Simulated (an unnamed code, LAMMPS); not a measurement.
**Charge trapping in a frame of amorphous polythiophene (as short chains C42S10H26) from 250 K (234 atoms)**

Does an extra electron or hole in a frame of amorphous polythiophene (as short chains C42S10H26) from 250 K (234 atoms) stay spread out, or do the atoms trap it?

Main program and level: unnamed code; Kohn-Sham DFT, PBEsol, PAW (set soft_2), plane waves.

## Step 1: Starting point

The cell holds 234 atoms: 126 C, 30 S and 78 H. Its edges and angles: a = 14.524 Å, b = 14.524 Å, c = 14.524 Å, α = 90.0°, β = 90.0°, γ = 90.0°. 3 polythiophene chains of 10 units with methyl end groups placed at random, at 1.38 g/cm³; overlaps pushed apart, then 20 ps at 800 K with MMFF94 bonds, angles, torsions, charges and radii (Halgren, J. Comput. Chem. 17, 490 (1996)) in harmonic and 12-6 forms. Snapshot after 30 ps at 250 K and fixed volume.

Limits known from the start: The network of contacts between molecules at the start is that of the classical potential that made the cell, and needn't be the one that DFT or experiment would give. The Brillouin zone is sampled at Γ only, in a cell whose shortest periodic width is 15 Å.

## Step 2: Single point at the start

The forces at the start show how far the geometry lies from a minimum of this functional.

input.yaml

```yaml
crystal:
  lattice:
    - [14.52448, 0.0, 0.0]
    - [0.0, 14.52448, 0.0]
    - [0.0, 0.0, 14.52448]
  atoms:
    - { symbol: C, position: [0.47324, 0.59934, 0.95145] }
    - { symbol: C, position: [0.56165, 0.55667, 0.92306] }
    - { symbol: C, position: [0.62974, 0.52244, 0.97847] }
    - { symbol: C, position: [0.70957, 0.4917, 0.92939] }
    - { symbol: C, position: [0.69885, 0.49172, 0.83538] }
    - { symbol: S, position: [0.588, 0.53196, 0.81083] }
    - { symbol: C, position: [0.75961, 0.45786, 0.76514] }
    - { symbol: C, position: [0.74042, 0.4389, 0.6745] }
    - { symbol: C, position: [0.81901, 0.40524, 0.6288] }
    - { symbol: C, position: [0.89878, 0.40124, 0.6806] }
    - { symbol: S, position: [0.87099, 0.43392, 0.79188] }
    - { symbol: C, position: [0.98956, 0.39192, 0.64979] }
    - { symbol: C, position: [0.01855, 0.34304, 0.57441] }
    - { symbol: C, position: [0.11734, 0.32734, 0.5796] }
    - { symbol: C, position: [0.16028, 0.38046, 0.64862] }
    - { symbol: S, position: [0.07704, 0.44241, 0.70566] }
    - { symbol: C, position: [0.24596, 0.37332, 0.69258] }
    - { symbol: C, position: [0.27943, 0.43569, 0.75274] }
    - { symbol: C, position: [0.35155, 0.39824, 0.80919] }
    - { symbol: C, position: [0.37074, 0.30645, 0.79465] }
    - { symbol: S, position: [0.31408, 0.27367, 0.69344] }
    - { symbol: C, position: [0.42967, 0.25012, 0.84405] }
    - { symbol: C, position: [0.45034, 0.16187, 0.81958] }
    - { symbol: C, position: [0.50322, 0.1159, 0.88753] }
    - { symbol: C, position: [0.52749, 0.17244, 0.96047] }
    - { symbol: S, position: [0.49109, 0.2829, 0.94198] }
    - { symbol: C, position: [0.57313, 0.14482, 0.03959] }
    - { symbol: C, position: [0.61007, 0.05735, 0.05249] }
    - { symbol: C, position: [0.65261, 0.05111, 0.14081] }
    - { symbol: C, position: [0.64297, 0.1293, 0.19268] }
    - { symbol: S, position: [0.56914, 0.20479, 0.1427] }
    - { symbol: C, position: [0.675, 0.14097, 0.28423] }
    [... 196 atom lines left out ...]
    - { symbol: H, position: [0.93732, 0.24668, 0.8404] }
    - { symbol: H, position: [0.02142, 0.35872, 0.92118] }
    - { symbol: H, position: [0.11306, 0.40471, 0.0675] }
    - { symbol: H, position: [0.25468, 0.24782, 0.1825] }
    - { symbol: H, position: [0.3316, 0.28706, 0.10603] }
    - { symbol: H, position: [0.25493, 0.36541, 0.16241] }
kpoints:
  mp_grid: { grid: [1, 1, 1] }
hamiltonian:
  xc: pbesol
scf:
  occupations: { method: fixed }
output:
  forces: true
```

Run with:

```bash
$ dft run input.yaml --threads 8 --pin off --max-ram 15872MiB --backend cpu --events-out ev --progress --plain --runs-dir out
```

Numbers of over 12 decimals in the logs are rounded to 6 here.

Output:

```text
Engine: dft, aarch64-unknown-linux-gnu
Pseudopotentials: kind: paw
Pseudopotential: C, paw, valence charge 4, recommended cutoff 420 eV (normal), C.paw
Pseudopotential: S, paw, valence charge 6, recommended cutoff 420 eV (normal), S.paw
Pseudopotential: H, paw, valence charge 1, recommended cutoff 420 eV (normal), H.paw
[... 3 lines on functional and potentials left out ...]
Crystal: 234 atoms, lattice volume = 3064.092 Å³
Basis set: ecut = 420 eV, 60005 PW (Γ), exchange–correlation on 200×200×200 points (8 copies of the dense FFT grid, shifted against one another)
Bands: 615, of which v1, the nominal top of the filled ones, is band 381 counted from 1 (380 counted from 0)
Symmetry: 1 space group operations
Space group: P1 (ITA 1), of the structure as read, at distance tolerance 1.5e-4 Å
k-points: 1
[... 9 lines on functional and potentials left out ...]
Initial density: superposition of atomic densities (neutral atoms: chi_scale 0, normalization atom), corrected by the library's trained network
Initial wavefunctions: pseudopotential atomic-orbital guess
Functional: x = pbesol(κ = 0.804, μ = 0.123457), c = pbesol(β = 0.046)
SCF iter   1: F=—  HF=-58820.976943 eV  |F-HF|=—  |Δ(HF+E_count)|=         —  Δρ=7.48e-3  dr2=3.32e0  ethr=1.77e-3  ⟨swp⟩=5.0  Hψ=1963  notcnv=0  defer=231
preconditioner: auto → Resta (q_TF=auto, 2.164 Å⁻¹)  ε∞=2.7  [insulator: Δε(μ)=1.318 eV  Ē_g=14.016 eV  n_scr=514 (ndim 8)  ℏωp=18.5 eV  f_vac=0.189  ε∞_Penn≈2.7]
SCF iter   2: F=—  HF=-58820.179991 eV  |F-HF|=—  |Δ(HF+E_count)|=   7.97e-1  Δρ=3.41e-3  dr2=3.41e-1  ethr=4.36e-4  ⟨swp⟩=2.0  Hψ=726  notcnv=0  defer=232
SCF iter   3: F=—  HF=-58820.156760 eV  |F-HF|=—  |Δ(HF+E_count)|=   2.32e-2  Δρ=1.30e-3  dr2=7.37e-2  ethr=4.47e-5  ⟨swp⟩=2.0  Hψ=648  notcnv=0  defer=117
automatic band count: iteration 3 solves 500 bands in place of 615: the levels show a gap, and the empty bands left out lie too high to hold charge; the band table lists the bands solved (type scf.n_extra_bands for more)
SCF iter   4: F=—  HF=-58820.167732 eV  |F-HF|=—  |Δ(HF+E_count)|=   1.10e-2  Δρ=4.91e-4  dr2=1.60e-2  ethr=9.67e-6  ⟨swp⟩=2.0  Hψ=689  notcnv=0  defer=117
SCF iter   5: F=—  HF=-58820.169736 eV  |F-HF|=—  |Δ(HF+E_count)|=   2.00e-3  Δρ=2.06e-4  dr2=2.37e-3  ethr=2.10e-6  ⟨swp⟩=2.0  Hψ=740  notcnv=0  defer=117
SCF iter   6: F=—  HF=-58820.171320 eV  |F-HF|=—  |Δ(HF+E_count)|=   1.58e-3  Δρ=7.71e-5  dr2=3.91e-4  ethr=3.11e-7  ⟨swp⟩=2.0  Hψ=644  notcnv=0  defer=116
SCF iter   7: F=—  HF=-58820.171501 eV  |F-HF|=—  |Δ(HF+E_count)|=   1.81e-4  Δρ=3.40e-5  dr2=7.27e-5  ethr=5.14e-8  ⟨swp⟩=2.0  Hψ=742  notcnv=0  defer=113
SCF iter   8: F=—  HF=-58820.167853 eV  |F-HF|=—  |Δ(HF+E_count)|=   3.65e-3  Δρ=1.19e-5  dr2=7.60e-6  ethr=9.54e-9  ⟨swp⟩=2.0  Hψ=774  notcnv=0  defer=112
SCF iter   9: F=—  HF=-58820.167857 eV  |F-HF|=—  |Δ(HF+E_count)|=   3.78e-6  Δρ=5.64e-6  dr2=1.77e-6  ethr=9.97e-10  ⟨swp⟩=2.0  Hψ=737  notcnv=0  defer=112
SCF iter  10: F=—  HF=-58820.167858 eV  |F-HF|=—  |Δ(HF+E_count)|=   4.35e-7  Δρ=1.91e-6  dr2=2.17e-7  ethr=2.32e-10  ⟨swp⟩=2.0  Hψ=741  notcnv=0  defer=112
SCF iter  11: F=-58820.167858 eV  HF=-58820.167858 eV  |F-HF|=7.63e-9  |Δ(HF+E_count)|=   4.26e-8  Δρ=8.46e-7  dr2=4.26e-8  ethr=1.31e-11  ⟨swp⟩=4.0  Hψ=1551  notcnv=0
SCF 1 converged in 11 iterations: F = -58820.167858 eV  dr2 = 4.26e-8
  greatest PAW one-centre occupation: 0.864 electrons in one spin orbital (limit 2), on the S atom at site 161 (counted from 0), in its partial waves of l = 0
SCF converged after 11 iterations
Free energy (F): -58820.167858 eV
Harris-Foulkes:  -58820.167858 eV  (|F-HF|=7.63e-9)
Internal energy: -58820.167858 eV  (E = F + TS)
E sigma→0 (E₀):  -58820.167858 eV
Fermi energy:    2.222589 eV
--- Per-component energies (eV) ---
  E_band       = -4498.774718
  E_kinetic    = 15717.317455
  E_local      = -47115.064845  (includes V_loc(G=0)·N_el)
  E_nonlocal   = 4460.849567
  E_hartree    = 17223.997946
  E_xc         = -9543.142082
  E_vxc        = -10930.761901  (∫ρ·V_xc dr)
  E_paw        = -29599.090557  (= ΣΔE_a)
  E_vpaw       = -1079.006005  (= ΣTr[D̂ρ^β])
  E_aug_tail   = -0.103388  (compensation charges beyond the density's cutoff)
  E_ewald      = -9969.449096
  E_core_change = 4.517143  (= ΣΔE_core)
  E_smearing   = -0.000000  (= −TS)
  E_closure    = -0.000000  (closes the sum)
  Σ components = -58820.167858   (vs F -58820.167858, Δ=0.00e0)
--- Forces (eV/Å), atoms counted from 1 ---
  atom   1  C      0.83831714    -0.65316476     0.96033185
  atom   2  C     -0.23765738    -0.86020544     0.29666054
  atom   3  C      1.13886556     0.23809962    -0.75057346
  atom   4  C     -0.70714538    -0.02337042     0.59528692
  atom   5  C     -0.67267208    -0.06891695     0.13915543
  atom   6  S      0.37251259     0.35379715    -0.77578679
  atom   7  C     -0.54275295     0.37080724     0.72442616
  atom   8  C     -0.56012482    -0.13243253     0.30870185
  atom   9  C     -1.14705488     0.41990510    -0.23793523
  atom  10  C     -1.76996992     0.93797000     0.16106421
  atom  11  S      0.90362996     0.07025319     0.36804207
  atom  12  C     -0.56357210    -0.18564473    -1.02128642
  atom  13  C      3.13467223    -1.32395051     0.13136133
  atom  14  C     -0.75468305     1.69548784     0.53655026
[...]
atom 233  H      0.57030423     0.12221519    -0.13438422
  atom 234  H      0.16527351    -0.35070486    -0.00408584
  max |Σ_I F_I| component: 1.14e-4 eV/Å
```

It took 28 s on 8 threads of Arm Neoverse V1, shared host; peak memory 4.1 GiB; 3.5 min of CPU time.

The r.m.s. force at the start is 0.91 eV/Å.

## Step 3: Relaxation

With the cell held, the atoms are moved downhill towards a nearby minimum.

input.yaml

```yaml
crystal:
  lattice:
    - [14.52448, 0.0, 0.0]
    - [0.0, 14.52448, 0.0]
    - [0.0, 0.0, 14.52448]
  atoms:
    [... the 234 atom lines of step 2 ...]
kpoints:
  mp_grid: { grid: [1, 1, 1] }
hamiltonian:
  xc: pbesol
scf:
  occupations: { method: fixed }
output:
  forces: true
relax:
  f_tol: 0.05
  max_steps: 120
```

Output:

```text
[...]
Crystal: 234 atoms, lattice volume = 3064.092 Å³
Basis set: ecut = 420 eV, 60005 PW (Γ), exchange–correlation on 200×200×200 points (8 copies of the dense FFT grid, shifted against one another)
Bands: 615, of which v1, the nominal top of the filled ones, is band 381 counted from 1 (380 counted from 0)
Symmetry: 1 space group operations
[...]
k-points: 1
[...]
SCF iter   1: F=—  HF=-58820.976940 eV  |F-HF|=—  |Δ(HF+E_count)|=         —  Δρ=7.48e-3  dr2=3.32e0  ethr=1.77e-3  ⟨swp⟩=5.0  Hψ=1963  notcnv=0  defer=231
[...]
SCF iter   8: F=-58820.167855 eV  HF=-58820.167854 eV  |F-HF|=1.13e-6  |Δ(HF+E_count)|=   2.27e-5  Δρ=1.18e-5  dr2=7.54e-6  ethr=8.20e-9  ⟨swp⟩=3.0  Hψ=1264  notcnv=0
SCF 1 converged in 8 iterations: F = -58820.167855 eV  dr2 = 7.54e-6
[...]
relax step   1: F+E_penalty+E_count = -58820.16785464 eV  Δ(F+E_penalty+E_count) = +0.000e0 eV  max|allowed force component| = 3.135e0 eV/Å  Δτ_max = 0.0000 Å  (8 SCF iters, dr2 threshold 6.25e-5 eV, accepted)
[... from here on, the SCF cycles and remarks between the steps are left out ...]
relax step   2: F+E_penalty+E_count = -58826.62796653 eV  Δ(F+E_penalty+E_count) = -6.460e0 eV  max|allowed force component| = 1.793e0 eV/Å  Δτ_max = 0.1980 Å  (8 SCF iters, dr2 threshold 1.00e-4 eV, accepted)
relax step   3: F+E_penalty+E_count = -58828.15044686 eV  Δ(F+E_penalty+E_count) = -1.522e0 eV  max|allowed force component| = 7.600e-1 eV/Å  Δτ_max = 0.1944 Å  (7 SCF iters, dr2 threshold 1.00e-4 eV, accepted)
relax step   4: F+E_penalty+E_count = -58828.51181532 eV  Δ(F+E_penalty+E_count) = -3.614e-1 eV  max|allowed force component| = 3.455e-1 eV/Å  Δτ_max = 0.2000 Å  (6 SCF iters, dr2 threshold 1.00e-4 eV, accepted)
relax step   5: F+E_penalty+E_count = -58828.72234471 eV  Δ(F+E_penalty+E_count) = -2.105e-1 eV  max|allowed force component| = 1.916e-1 eV/Å  Δτ_max = 0.1955 Å  (7 SCF iters, dr2 threshold 2.15e-5 eV, accepted)
relax step   6: F+E_penalty+E_count = -58828.78068205 eV  Δ(F+E_penalty+E_count) = -5.834e-2 eV  max|allowed force component| = 1.468e-1 eV/Å  Δτ_max = 0.1400 Å  (8 SCF iters, dr2 threshold 7.59e-6 eV, accepted)
relax step   7: F+E_penalty+E_count = -58828.82194590 eV  Δ(F+E_penalty+E_count) = -4.126e-2 eV  max|allowed force component| = 1.413e-1 eV/Å  Δτ_max = 0.1388 Å  (7 SCF iters, dr2 threshold 6.62e-6 eV, accepted)
relax step   8: F+E_penalty+E_count = -58828.84399632 eV  Δ(F+E_penalty+E_count) = -2.205e-2 eV  max|allowed force component| = 1.919e-1 eV/Å  Δτ_max = 0.1842 Å  (7 SCF iters, dr2 threshold 1.17e-5 eV, accepted)
relax step   9: F+E_penalty+E_count = -58828.87610075 eV  Δ(F+E_penalty+E_count) = -3.210e-2 eV  max|allowed force component| = 2.191e-1 eV/Å  Δτ_max = 0.0753 Å  (6 SCF iters, dr2 threshold 3.42e-5 eV, accepted)
relax step  10: F+E_penalty+E_count = -58828.78311619 eV  Δ(F+E_penalty+E_count) = +9.298e-2 eV  max|allowed force component| = 4.159e-1 eV/Å  Δτ_max = 0.2000 Å  (6 SCF iters, dr2 threshold 4.80e-5 eV, rejected (line search))
relax step  11: F+E_penalty+E_count = -58828.90531700 eV  Δ(F+E_penalty+E_count) = -2.922e-2 eV  max|allowed force component| = 5.546e-2 eV/Å  Δτ_max = 0.1000 Å  (10 SCF iters, accepted)
relax step  12: F+E_penalty+E_count = -58828.92084713 eV  Δ(F+E_penalty+E_count) = -1.553e-2 eV  max|allowed force component| = 7.189e-2 eV/Å  Δτ_max = 0.0976 Å  (9 SCF iters, accepted)
relax step  13: F+E_penalty+E_count = -58828.93169365 eV  Δ(F+E_penalty+E_count) = -1.085e-2 eV  max|allowed force component| = 2.190e-1 eV/Å  Δτ_max = 0.1464 Å  (10 SCF iters, accepted)
relax step  14: F+E_penalty+E_count = -58828.93945433 eV  Δ(F+E_penalty+E_count) = -7.761e-3 eV  max|allowed force component| = 1.257e-1 eV/Å  Δτ_max = 0.0476 Å  (5 SCF iters, dr2 threshold 4.80e-5 eV, accepted)
relax step  15: F+E_penalty+E_count = -58828.94921427 eV  Δ(F+E_penalty+E_count) = -9.760e-3 eV  max|allowed force component| = 7.378e-2 eV/Å  Δτ_max = 0.0924 Å  (7 SCF iters, dr2 threshold 5.21e-6 eV, accepted)
relax step  16: F+E_penalty+E_count = -58828.95262316 eV  Δ(F+E_penalty+E_count) = -3.409e-3 eV  max|allowed force component| = 9.328e-2 eV/Å  Δτ_max = 0.0768 Å  (9 SCF iters, accepted)
relax step  17: F+E_penalty+E_count = -58828.95745250 eV  Δ(F+E_penalty+E_count) = -4.829e-3 eV  max|allowed force component| = 8.550e-2 eV/Å  Δτ_max = 0.0344 Å  (7 SCF iters, dr2 threshold 3.00e-6 eV, accepted)
relax step  18: F+E_penalty+E_count = -58828.95975019 eV  Δ(F+E_penalty+E_count) = -2.298e-3 eV  max|allowed force component| = 5.323e-2 eV/Å  Δτ_max = 0.0190 Å  (5 SCF iters, dr2 threshold 6.14e-6 eV, accepted)
relax step  19: F+E_penalty+E_count = -58828.96217888 eV  Δ(F+E_penalty+E_count) = -2.429e-3 eV  max|allowed force component| = 3.549e-2 eV/Å  Δτ_max = 0.0358 Å  (9 SCF iters, accepted)
relax step  20: F+E_penalty+E_count = -58828.96567312 eV  Δ(F+E_penalty+E_count) = -3.494e-3 eV  max|allowed force component| = 7.081e-2 eV/Å  Δτ_max = 0.0995 Å  (9 SCF iters, accepted)
relax step  21: F+E_penalty+E_count = -58828.96734971 eV  Δ(F+E_penalty+E_count) = -1.677e-3 eV  max|allowed force component| = 6.938e-2 eV/Å  Δτ_max = 0.0277 Å  (8 SCF iters, accepted)
relax step  22: F+E_penalty+E_count = -58828.97289969 eV  Δ(F+E_penalty+E_count) = -5.550e-3 eV  max|allowed force component| = 1.269e-1 eV/Å  Δτ_max = 0.1142 Å  (7 SCF iters, dr2 threshold 4.62e-6 eV, accepted)
relax step  23: F+E_penalty+E_count = -58828.97656242 eV  Δ(F+E_penalty+E_count) = -3.663e-3 eV  max|allowed force component| = 1.656e-1 eV/Å  Δτ_max = 0.0663 Å  (6 SCF iters, dr2 threshold 1.55e-5 eV, accepted)
relax step  24: F+E_penalty+E_count = -58828.97346636 eV  Δ(F+E_penalty+E_count) = +3.096e-3 eV  max|allowed force component| = 3.912e-1 eV/Å  Δτ_max = 0.1846 Å  (7 SCF iters, dr2 threshold 2.74e-5 eV, rejected (line search))
relax step  25: F+E_penalty+E_count = -58828.98402972 eV  Δ(F+E_penalty+E_count) = -7.467e-3 eV  max|allowed force component| = 1.174e-1 eV/Å  Δτ_max = 0.0901 Å  (9 SCF iters, accepted)
relax step  26: F+E_penalty+E_count = -58828.98978152 eV  Δ(F+E_penalty+E_count) = -5.752e-3 eV  max|allowed force component| = 9.227e-2 eV/Å  Δτ_max = 0.0969 Å  (7 SCF iters, dr2 threshold 6.94e-6 eV, accepted)
relax step  27: F+E_penalty+E_count = -58829.00019604 eV  Δ(F+E_penalty+E_count) = -1.041e-2 eV  max|allowed force component| = 1.452e-1 eV/Å  Δτ_max = 0.1448 Å  (8 SCF iters, dr2 threshold 4.28e-6 eV, accepted)
relax step  28: F+E_penalty+E_count = -58829.00483643 eV  Δ(F+E_penalty+E_count) = -4.640e-3 eV  max|allowed force component| = 2.100e-1 eV/Å  Δτ_max = 0.0815 Å  (6 SCF iters, dr2 threshold 1.30e-5 eV, accepted)
relax step  29: F+E_penalty+E_count = -58829.00968387 eV  Δ(F+E_penalty+E_count) = -4.847e-3 eV  max|allowed force component| = 1.686e-1 eV/Å  Δτ_max = 0.0337 Å  (5 SCF iters, dr2 threshold 4.41e-5 eV, accepted)
relax step  30: F+E_penalty+E_count = -58829.02219950 eV  Δ(F+E_penalty+E_count) = -1.252e-2 eV  max|allowed force component| = 9.173e-2 eV/Å  Δτ_max = 0.1173 Å  (7 SCF iters, dr2 threshold 1.83e-5 eV, accepted)
relax step  31: F+E_penalty+E_count = -58829.02933083 eV  Δ(F+E_penalty+E_count) = -7.131e-3 eV  max|allowed force component| = 2.204e-1 eV/Å  Δτ_max = 0.1956 Å  (10 SCF iters, accepted)
relax step  32: F+E_penalty+E_count = -58829.03319775 eV  Δ(F+E_penalty+E_count) = -3.867e-3 eV  max|allowed force component| = 1.560e-1 eV/Å  Δτ_max = 0.0208 Å  (5 SCF iters, dr2 threshold 1.44e-5 eV, accepted)
relax step  33: F+E_penalty+E_count = -58829.03503829 eV  Δ(F+E_penalty+E_count) = -1.841e-3 eV  max|allowed force component| = 9.784e-2 eV/Å  Δτ_max = 0.0338 Å  (5 SCF iters, dr2 threshold 1.22e-5 eV, accepted)
relax step  34: F+E_penalty+E_count = -58829.04012876 eV  Δ(F+E_penalty+E_count) = -5.090e-3 eV  max|allowed force component| = 5.877e-2 eV/Å  Δτ_max = 0.0547 Å  (7 SCF iters, dr2 threshold 3.77e-6 eV, accepted)
relax step  35: F+E_penalty+E_count = -58829.04424877 eV  Δ(F+E_penalty+E_count) = -4.120e-3 eV  max|allowed force component| = 7.076e-2 eV/Å  Δτ_max = 0.1138 Å  (9 SCF iters, accepted)
relax step  36: F+E_penalty+E_count = -58829.04653303 eV  Δ(F+E_penalty+E_count) = -2.284e-3 eV  max|allowed force component| = 5.799e-2 eV/Å  Δτ_max = 0.0440 Å  (9 SCF iters, accepted)
relax step  37: F+E_penalty+E_count = -58829.04959798 eV  Δ(F+E_penalty+E_count) = -3.065e-3 eV  max|allowed force component| = 2.995e-2 eV/Å  Δτ_max = 0.0765 Å  (9 SCF iters, accepted)
relax step  38: F+E_penalty+E_count = -58829.05097415 eV  Δ(F+E_penalty+E_count) = -1.376e-3 eV  max|allowed force component| = 3.230e-2 eV/Å  Δτ_max = 0.0513 Å  (9 SCF iters, accepted)
relax step  39: F+E_penalty+E_count = -58829.05095319 eV  Δ(F+E_penalty+E_count) = +2.096e-5 eV  max|allowed force component| = 7.451e-2 eV/Å  Δτ_max = 0.0859 Å  (9 SCF iters, rejected (line search))
relax step  40: F+E_penalty+E_count = -58829.05241661 eV  Δ(F+E_penalty+E_count) = -1.442e-3 eV  max|allowed force component| = 3.065e-2 eV/Å  Δτ_max = 0.0426 Å  (9 SCF iters, accepted)
SCF converged after 9 iterations
Free energy (F): -58829.052417 eV
[...]
Internal energy: -58829.052417 eV  (E = F + TS)
E sigma→0 (E₀):  -58829.052417 eV
Fermi energy:    2.194502 eV
[...]
--- Forces (eV/Å), atoms counted from 1 ---
  atom   1  C     -0.00090410    -0.00001112    -0.00162489
  atom   2  C      0.00218896    -0.00052145    -0.00365951
  atom   3  C      0.00061112     0.00102555     0.00268108
  atom   4  C     -0.00285334    -0.00239632     0.00122395
  atom   5  C      0.00144621     0.00083862    -0.00354414
  atom   6  S     -0.00317710     0.00125738    -0.00419946
  atom   7  C      0.00252711     0.00180795    -0.00167949
  atom   8  C      0.00187632     0.01258889    -0.00286162
  atom   9  C      0.00245830     0.00135143     0.00051259
  atom  10  C     -0.00056842    -0.00132306    -0.00330291
  atom  11  S      0.00405541     0.00789958     0.00035023
  atom  12  C      0.00052074     0.00090049     0.00198067
  atom  13  C      0.00063509    -0.00020114     0.00148806
  atom  14  C      0.00017589    -0.00201402    -0.00254145
[...]
atom 233  H     -0.00652608    -0.02084357     0.01113885
  atom 234  H      0.00581022    -0.00645117    -0.01881071
  max |Σ_I F_I| component: 4.17e-5 eV/Å
--- Relaxed structure (40 steps of the walk, 37 accepted, 0 SCFs on fresh bases) ---
  F+E_penalty+E_count = -58829.05241661 eV   max|allowed force component| = 3.065e-2 eV/Å
  atoms:
    - { symbol: C, position: [0.487228, 0.625062, 0.922792] }
    - { symbol: C, position: [0.574125, 0.574639, 0.903090] }
    - { symbol: C, position: [0.639021, 0.542244, 0.964057] }
    - { symbol: C, position: [0.714086, 0.497453, 0.921431] }
[...]
- { symbol: H, position: [0.308094, 0.335231, 0.185820] }
```

Wall time 13 min (8 threads); peak memory 4.1 GiB; 1.7 h of CPU time.

The relaxation converged after 40 steps, 8.88 eV below its start, with a largest force component of 0.031 eV/Å.

(Part 1 of 4 ends here.)

[Logs are printed without paths, hosts, clocks, repeated set-up lines and the standing remarks that a program may print on its own settings, such as how far it seeks lower states.]

[Hosts, paths, dates, database ids (printed as entryN), source tags and the programs' standing remarks are cut or masked in the printed files.]

[The MMFF94 radii named for the starting cell were scaled by 0.96; in molecules described by MMFF94, hydrogen bound to N, O or S took a small fixed 12-6 site in their place.]
